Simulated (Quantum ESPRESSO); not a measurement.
# CrSe2: a ladder in the plane-wave cutoff, part 2 of 2

Two starts of CrSe2 are run at each rung of the plane-wave cutoff.

Quantum ESPRESSO 7.5; PBE; plane waves with GBRV 1.5 PBE potentials, no spin-orbit coupling (settings of the first rung).

So far, largest spin moment in the atom's sphere (μB): step 2 (rung 1, start ferro +) 2.39; step 3 (rung 1, start antiferro q=(0,1/2,1/2) +-) 2.26; step 4 (rung 2, start ferro +) 2.44; step 5 (rung 2, start antiferro q=(0,1/2,1/2) +-) 2.33; step 6 (rung 3, start ferro +) 2.42.

## 7. Rung 3, start antiferro q=(0,1/2,1/2) +-

Input file pw.in:

```
&CONTROL
  calculation = 'scf'
  prefix = 'pwscf'
  outdir = './tmp'
  pseudo_dir = './pseudo'
  disk_io = 'nowf'
/
&SYSTEM
  ibrav = 0
  celldm(1) = 8
  nat = 6
  ntyp = 3
  ecutwfc = 32
  ecutrho = 224
  nbnd = 36
  occupations = 'smearing'
  smearing = 'fd'
  degauss = 0.00734986
  nspin = 2
  starting_magnetization(1) = 0.2143
  starting_magnetization(2) = -0.2143
  starting_magnetization(3) = 0
/
&ELECTRONS
  conv_thr = 1.2d-08
  electron_maxstep = 150
  mixing_beta = 0.3
/
ATOMIC_SPECIES
Cr1    51.9961 cr_pbe_v1.5.uspp.F.UPF
Cr2    51.9961 cr_pbe_v1.5.uspp.F.UPF
Se     78.9710 se_pbe_v1.uspp.F.UPF
CELL_PARAMETERS alat
   0.8333847648077    0.0000000000000    0.0000000000000
  -0.8333847648077    1.4434647548815    0.0000000000000
  -0.4166923824039    0.7217323774408    1.3636799600999
ATOMIC_POSITIONS crystal
Cr1     0.0000000000    0.0000000000    0.0000000000
Cr2     0.0000000000    0.5000000000    0.0000000000
Se      0.6666666700    0.7902411600    0.7528510100
Se      0.6666666700    0.2902411600    0.7528510100
Se      0.3333333300    0.2097588400    0.2471489900
Se      0.3333333300    0.7097588400    0.2471489900
K_POINTS automatic
8 4 4 0 0 0
```

The run is started by

```console
OMP_NUM_THREADS=1 mpirun -n 2 pw.x -nk 2 -in pw.in > pw.out
```

What it wrote:

```text
     [... lines left out ...]
Program PWSCF v.7.5 starts
     [... lines left out ...]
     number of atoms/cell      =            6
     [... lines left out ...]
     number of electrons       =        52.00
     number of Kohn-Sham states=           36
     kinetic-energy cutoff     =      32.0000  Ry
     charge density cutoff     =     224.0000  Ry
     scf convergence threshold =      1.2E-08
     [... lines left out ...]
      4 Sym. Ops., with inversion, found
     [... lines left out ...]
     number of k points=    56  Fermi-Dirac smearing, width (Ry)=  0.0073
     [... lines left out ...]
     iteration # 14     ecut=    32.00 Ry     beta= 0.30
     [... lines left out ...]
     Magnetic moment per site  (integrated on atomic sphere of radius R)
     atom   1 (R=0.242)  charge= 12.0874  magn=  2.3107
     atom   2 (R=0.242)  charge= 12.0874  magn= -2.3107
     atom   3 (R=0.242)  charge=  3.6744  magn=  0.0256
     atom   4 (R=0.242)  charge=  3.6744  magn= -0.0256
     atom   5 (R=0.242)  charge=  3.6744  magn=  0.0256
     atom   6 (R=0.242)  charge=  3.6744  magn= -0.0256
     [... lines left out ...]
     the Fermi energy is     7.8492 ev
!    total energy              =    -525.58558144 Ry
     estimated scf accuracy    <          2.5E-09 Ry
     smearing contrib. (-TS)   =      -0.01027652 Ry
     [... lines left out ...]
     total magnetization       =    -0.00 Bohr mag/cell
     absolute magnetization    =     5.51 Bohr mag/cell
     convergence has been achieved in  14 iterations
```

Wall time 92 s (2 MPI ranks of INTEL XEON PLATINUM 8581C at 2.10GHz (Emerald Rapids), shared host); peak memory 0.48 GiB; 3.1 min of CPU time.

Numbers from this step:

| Item | Value |
| --- | --- |
| magnetization | 0 μB |
| final state | antiferromagnetic |
| largest moment | 2.311 μB |

## 8. Rung 4, start ferro +

Input file pw.in:

```
&CONTROL
  calculation = 'scf'
  prefix = 'pwscf'
  outdir = './tmp'
  pseudo_dir = './pseudo'
  disk_io = 'nowf'
/
&SYSTEM
  ibrav = 0
  celldm(1) = 8
  nat = 3
  ntyp = 2
  ecutwfc = 40
  ecutrho = 280
  nbnd = 22
  occupations = 'smearing'
  smearing = 'fd'
  degauss = 0.00734986
  nspin = 2
  starting_magnetization(1) = 0.2143
  starting_magnetization(2) = 0
/
&ELECTRONS
  conv_thr = 6d-09
  electron_maxstep = 150
  mixing_beta = 0.3
/
ATOMIC_SPECIES
Cr     51.9961 cr_pbe_v1.5.uspp.F.UPF
Se     78.9710 se_pbe_v1.uspp.F.UPF
CELL_PARAMETERS alat
   0.8333847648077    0.0000000000000    0.0000000000000
  -0.4166923824039    0.7217323774408    0.0000000000000
   0.0000000000000    0.0000000000000    1.3636799600999
ATOMIC_POSITIONS crystal
Cr      0.0000000000    0.0000000000    0.0000000000
Se      0.6666666700    0.3333333300    0.7528510100
Se      0.3333333300    0.6666666700    0.2471489900
K_POINTS automatic
8 8 4 0 0 0
```

What it wrote:

```text
     [... lines left out ...]
Program PWSCF v.7.5 starts
     [... lines left out ...]
     number of atoms/cell      =            3
     [... lines left out ...]
     number of electrons       =        26.00
     number of Kohn-Sham states=           22
     kinetic-energy cutoff     =      40.0000  Ry
     charge density cutoff     =     280.0000  Ry
     scf convergence threshold =      6.0E-09
     [... lines left out ...]
     12 Sym. Ops., with inversion, found
     [... lines left out ...]
     number of k points=    35  Fermi-Dirac smearing, width (Ry)=  0.0073
     [... lines left out ...]
     iteration # 12     ecut=    40.00 Ry     beta= 0.30
     [... lines left out ...]
     Magnetic moment per site  (integrated on atomic sphere of radius R)
     atom   1 (R=0.242)  charge= 12.0872  magn=  2.4230
     atom   2 (R=0.242)  charge=  3.6768  magn= -0.1741
     atom   3 (R=0.242)  charge=  3.6768  magn= -0.1741
     [... lines left out ...]
     the Fermi energy is     7.8477 ev
!    total energy              =    -262.80253062 Ry
     estimated scf accuracy    <          5.7E-09 Ry
     smearing contrib. (-TS)   =      -0.00443322 Ry
     [... lines left out ...]
     total magnetization       =     2.20 Bohr mag/cell
     absolute magnetization    =     3.17 Bohr mag/cell
     convergence has been achieved in  12 iterations
```

Run time: 24 s. Hardware: 2 MPI ranks; peak memory 0.25 GiB.

Numbers from this step:

```
magnetization  : 2.196 μB
final state    : ferromagnetic
largest moment : 2.423 μB
```

## 9. Rung 4, start antiferro q=(0,1/2,1/2) +-

Input file pw.in:

```
&CONTROL
  calculation = 'scf'
  prefix = 'pwscf'
  outdir = './tmp'
  pseudo_dir = './pseudo'
  disk_io = 'nowf'
/
&SYSTEM
  ibrav = 0
  celldm(1) = 8
  nat = 6
  ntyp = 3
  ecutwfc = 40
  ecutrho = 280
  nbnd = 36
  occupations = 'smearing'
  smearing = 'fd'
  degauss = 0.00734986
  nspin = 2
  starting_magnetization(1) = 0.2143
  starting_magnetization(2) = -0.2143
  starting_magnetization(3) = 0
/
&ELECTRONS
  conv_thr = 1.2d-08
  electron_maxstep = 150
  mixing_beta = 0.3
/
ATOMIC_SPECIES
Cr1    51.9961 cr_pbe_v1.5.uspp.F.UPF
Cr2    51.9961 cr_pbe_v1.5.uspp.F.UPF
Se     78.9710 se_pbe_v1.uspp.F.UPF
CELL_PARAMETERS alat
   0.8333847648077    0.0000000000000    0.0000000000000
  -0.8333847648077    1.4434647548815    0.0000000000000
  -0.4166923824039    0.7217323774408    1.3636799600999
ATOMIC_POSITIONS crystal
Cr1     0.0000000000    0.0000000000    0.0000000000
Cr2     0.0000000000    0.5000000000    0.0000000000
Se      0.6666666700    0.7902411600    0.7528510100
Se      0.6666666700    0.2902411600    0.7528510100
Se      0.3333333300    0.2097588400    0.2471489900
Se      0.3333333300    0.7097588400    0.2471489900
K_POINTS automatic
8 4 4 0 0 0
```

What it wrote:

```text
     [... lines left out ...]
Program PWSCF v.7.5 starts
     [... lines left out ...]
     number of atoms/cell      =            6
     [... lines left out ...]
     number of electrons       =        52.00
     number of Kohn-Sham states=           36
     kinetic-energy cutoff     =      40.0000  Ry
     charge density cutoff     =     280.0000  Ry
     scf convergence threshold =      1.2E-08
     [... lines left out ...]
      4 Sym. Ops., with inversion, found
     [... lines left out ...]
     number of k points=    56  Fermi-Dirac smearing, width (Ry)=  0.0073
     [... lines left out ...]
     iteration # 14     ecut=    40.00 Ry     beta= 0.30
     [... lines left out ...]
     Magnetic moment per site  (integrated on atomic sphere of radius R)
     atom   1 (R=0.242)  charge= 12.0863  magn=  2.3095
     atom   2 (R=0.242)  charge= 12.0863  magn= -2.3095
     atom   3 (R=0.242)  charge=  3.6741  magn=  0.0256
     atom   4 (R=0.242)  charge=  3.6741  magn= -0.0256
     atom   5 (R=0.242)  charge=  3.6741  magn=  0.0256
     atom   6 (R=0.242)  charge=  3.6741  magn= -0.0256
     [... lines left out ...]
     the Fermi energy is     7.8501 ev
!    total energy              =    -525.59472082 Ry
     estimated scf accuracy    <          2.7E-09 Ry
     smearing contrib. (-TS)   =      -0.01027794 Ry
     [... lines left out ...]
     total magnetization       =     0.00 Bohr mag/cell
     absolute magnetization    =     5.51 Bohr mag/cell
     convergence has been achieved in  14 iterations
```

It took 2.5 min on 2 MPI ranks; peak memory 0.63 GiB.

Numbers from this step:

- magnetization: 0 μB
- final state: antiferromagnetic
- largest moment: 2.310 μB

## 10. Rung 5, start ferro +

Input file pw.in:

```
&CONTROL
  calculation = 'scf'
  prefix = 'pwscf'
  outdir = './tmp'
  pseudo_dir = './pseudo'
  disk_io = 'nowf'
/
&SYSTEM
  ibrav = 0
  celldm(1) = 8
  nat = 3
  ntyp = 2
  ecutwfc = 56
  ecutrho = 392
  nbnd = 22
  occupations = 'smearing'
  smearing = 'fd'
  degauss = 0.00734986
  nspin = 2
  starting_magnetization(1) = 0.2143
  starting_magnetization(2) = 0
/
&ELECTRONS
  conv_thr = 6d-09
  electron_maxstep = 150
  mixing_beta = 0.3
/
ATOMIC_SPECIES
Cr     51.9961 cr_pbe_v1.5.uspp.F.UPF
Se     78.9710 se_pbe_v1.uspp.F.UPF
CELL_PARAMETERS alat
   0.8333847648077    0.0000000000000    0.0000000000000
  -0.4166923824039    0.7217323774408    0.0000000000000
   0.0000000000000    0.0000000000000    1.3636799600999
ATOMIC_POSITIONS crystal
Cr      0.0000000000    0.0000000000    0.0000000000
Se      0.6666666700    0.3333333300    0.7528510100
Se      0.3333333300    0.6666666700    0.2471489900
K_POINTS automatic
8 8 4 0 0 0
```

What it wrote:

```text
     [... lines left out ...]
Program PWSCF v.7.5 starts
     [... lines left out ...]
     number of atoms/cell      =            3
     [... lines left out ...]
     number of electrons       =        26.00
     number of Kohn-Sham states=           22
     kinetic-energy cutoff     =      56.0000  Ry
     charge density cutoff     =     392.0000  Ry
     scf convergence threshold =      6.0E-09
     [... lines left out ...]
     12 Sym. Ops., with inversion, found
     [... lines left out ...]
     number of k points=    35  Fermi-Dirac smearing, width (Ry)=  0.0073
     [... lines left out ...]
     iteration # 13     ecut=    56.00 Ry     beta= 0.30
     [... lines left out ...]
     Magnetic moment per site  (integrated on atomic sphere of radius R)
     atom   1 (R=0.242)  charge= 12.0872  magn=  2.4231
     atom   2 (R=0.242)  charge=  3.6766  magn= -0.1740
     atom   3 (R=0.242)  charge=  3.6766  magn= -0.1740
     [... lines left out ...]
     the Fermi energy is     7.8469 ev
!    total energy              =    -262.80293729 Ry
     estimated scf accuracy    <          1.5E-10 Ry
     smearing contrib. (-TS)   =      -0.00443325 Ry
     [... lines left out ...]
     total magnetization       =     2.20 Bohr mag/cell
     absolute magnetization    =     3.17 Bohr mag/cell
     convergence has been achieved in  13 iterations
```

Run time: 37 s. Hardware: 2 MPI ranks; peak memory 0.41 GiB.

Read from the output:

- magnetization: 2.196 μB
- final state: ferromagnetic
- largest moment: 2.423 μB

## 11. Rung 5, start antiferro q=(0,1/2,1/2) +-

Input file pw.in:

```
&CONTROL
  calculation = 'scf'
  prefix = 'pwscf'
  outdir = './tmp'
  pseudo_dir = './pseudo'
  disk_io = 'nowf'
/
&SYSTEM
  ibrav = 0
  celldm(1) = 8
  nat = 6
  ntyp = 3
  ecutwfc = 56
  ecutrho = 392
  nbnd = 36
  occupations = 'smearing'
  smearing = 'fd'
  degauss = 0.00734986
  nspin = 2
  starting_magnetization(1) = 0.2143
  starting_magnetization(2) = -0.2143
  starting_magnetization(3) = 0
/
&ELECTRONS
  conv_thr = 1.2d-08
  electron_maxstep = 150
  mixing_beta = 0.3
/
ATOMIC_SPECIES
Cr1    51.9961 cr_pbe_v1.5.uspp.F.UPF
Cr2    51.9961 cr_pbe_v1.5.uspp.F.UPF
Se     78.9710 se_pbe_v1.uspp.F.UPF
CELL_PARAMETERS alat
   0.8333847648077    0.0000000000000    0.0000000000000
  -0.8333847648077    1.4434647548815    0.0000000000000
  -0.4166923824039    0.7217323774408    1.3636799600999
ATOMIC_POSITIONS crystal
Cr1     0.0000000000    0.0000000000    0.0000000000
Cr2     0.0000000000    0.5000000000    0.0000000000
Se      0.6666666700    0.7902411600    0.7528510100
Se      0.6666666700    0.2902411600    0.7528510100
Se      0.3333333300    0.2097588400    0.2471489900
Se      0.3333333300    0.7097588400    0.2471489900
K_POINTS automatic
8 4 4 0 0 0
```

What it wrote:

```text
     [... lines left out ...]
Program PWSCF v.7.5 starts
     [... lines left out ...]
     number of atoms/cell      =            6
     [... lines left out ...]
     number of electrons       =        52.00
     number of Kohn-Sham states=           36
     kinetic-energy cutoff     =      56.0000  Ry
     charge density cutoff     =     392.0000  Ry
     scf convergence threshold =      1.2E-08
     [... lines left out ...]
      4 Sym. Ops., with inversion, found
     [... lines left out ...]
     number of k points=    56  Fermi-Dirac smearing, width (Ry)=  0.0073
     [... lines left out ...]
     iteration # 14     ecut=    56.00 Ry     beta= 0.30
     [... lines left out ...]
     Magnetic moment per site  (integrated on atomic sphere of radius R)
     atom   1 (R=0.242)  charge= 12.0873  magn=  2.3098
     atom   2 (R=0.242)  charge= 12.0873  magn= -2.3098
     atom   3 (R=0.242)  charge=  3.6746  magn=  0.0256
     atom   4 (R=0.242)  charge=  3.6746  magn= -0.0255
     atom   5 (R=0.242)  charge=  3.6746  magn=  0.0256
     atom   6 (R=0.242)  charge=  3.6746  magn= -0.0255
     [... lines left out ...]
     the Fermi energy is     7.8493 ev
!    total energy              =    -525.59554595 Ry
     estimated scf accuracy    <          1.4E-09 Ry
     smearing contrib. (-TS)   =      -0.01027571 Ry
     [... lines left out ...]
     total magnetization       =    -0.00 Bohr mag/cell
     absolute magnetization    =     5.51 Bohr mag/cell
     convergence has been achieved in  14 iterations
```

Elapsed: 4.3 min, on 2 MPI ranks; peak memory 0.97 GiB.

This step gave:

```yaml
magnetization: 0 μB
final_state: antiferromagnetic
largest_moment: 2.310 μB
```

## 12. The rungs together

Ladder, by row:

| rung | cutoff (eV) | state from the first start | state from the second start | second less first (meV a seeded atom) | moment, first (μB) | moment, second (μB) | CPU time (s) |
| --- | --- | --- | --- | --- | --- | --- | --- |
| 1 | 245 | ferromagnetic | antiferromagnetic | -46.14 | 2.39 | 2.259 | 104.5 |
| 2 | 327 | ferromagnetic | antiferromagnetic | 75.65 | 2.441 | 2.331 | 166.6 |
| 3 | 435 | ferromagnetic | antiferromagnetic | 70.56 | 2.423 | 2.311 | 211.7 |
| 4 | 544 | ferromagnetic | antiferromagnetic | 70.34 | 2.423 | 2.31 | 352.1 |
| 5 | 762 | ferromagnetic | antiferromagnetic | 70.26 | 2.423 | 2.31 | 591.6 |

## 13. What came out

| Property | Result |
| --- | --- |
| range of the largest moment, first start | 2.39 to 2.44 μB; second start 2.26 to 2.33 μB |
| range of CPU time | 1.7 min to 9.9 min |
| range of the energy difference | -46.1 to 75.6 meV a seeded atom |
| first rung that agrees with the last (margins below) | 3 |

**Reading.** From rung 3 on the states are those of the last rung, the moments stay within 0.05 μB of it and the difference within 3.5 meV; rung 3 took 36 % of its CPU time. The sign of the difference changes along the ladder, so the order that comes out lowest hangs on the rung. Energies are free energies at an electronic temperature of 1160 K, which lowers moments and differences where the moments are itinerant.

[Logs and program files are shortened in this print: banners, set-up blocks, solver, clock and traceback lines can be left out without a mark of their own.]

[Logs are printed without paths, hosts, clocks, repeated set-up lines and the standing remarks that a program may print on its own settings, such as how far it seeks lower states.]

[Hosts, paths, dates, database ids (printed as entryN), source tags and the programs' standing remarks are cut or masked in the printed files.]

[Where a cell is said to come from a database of computed structures, the database is the Materials Project.]
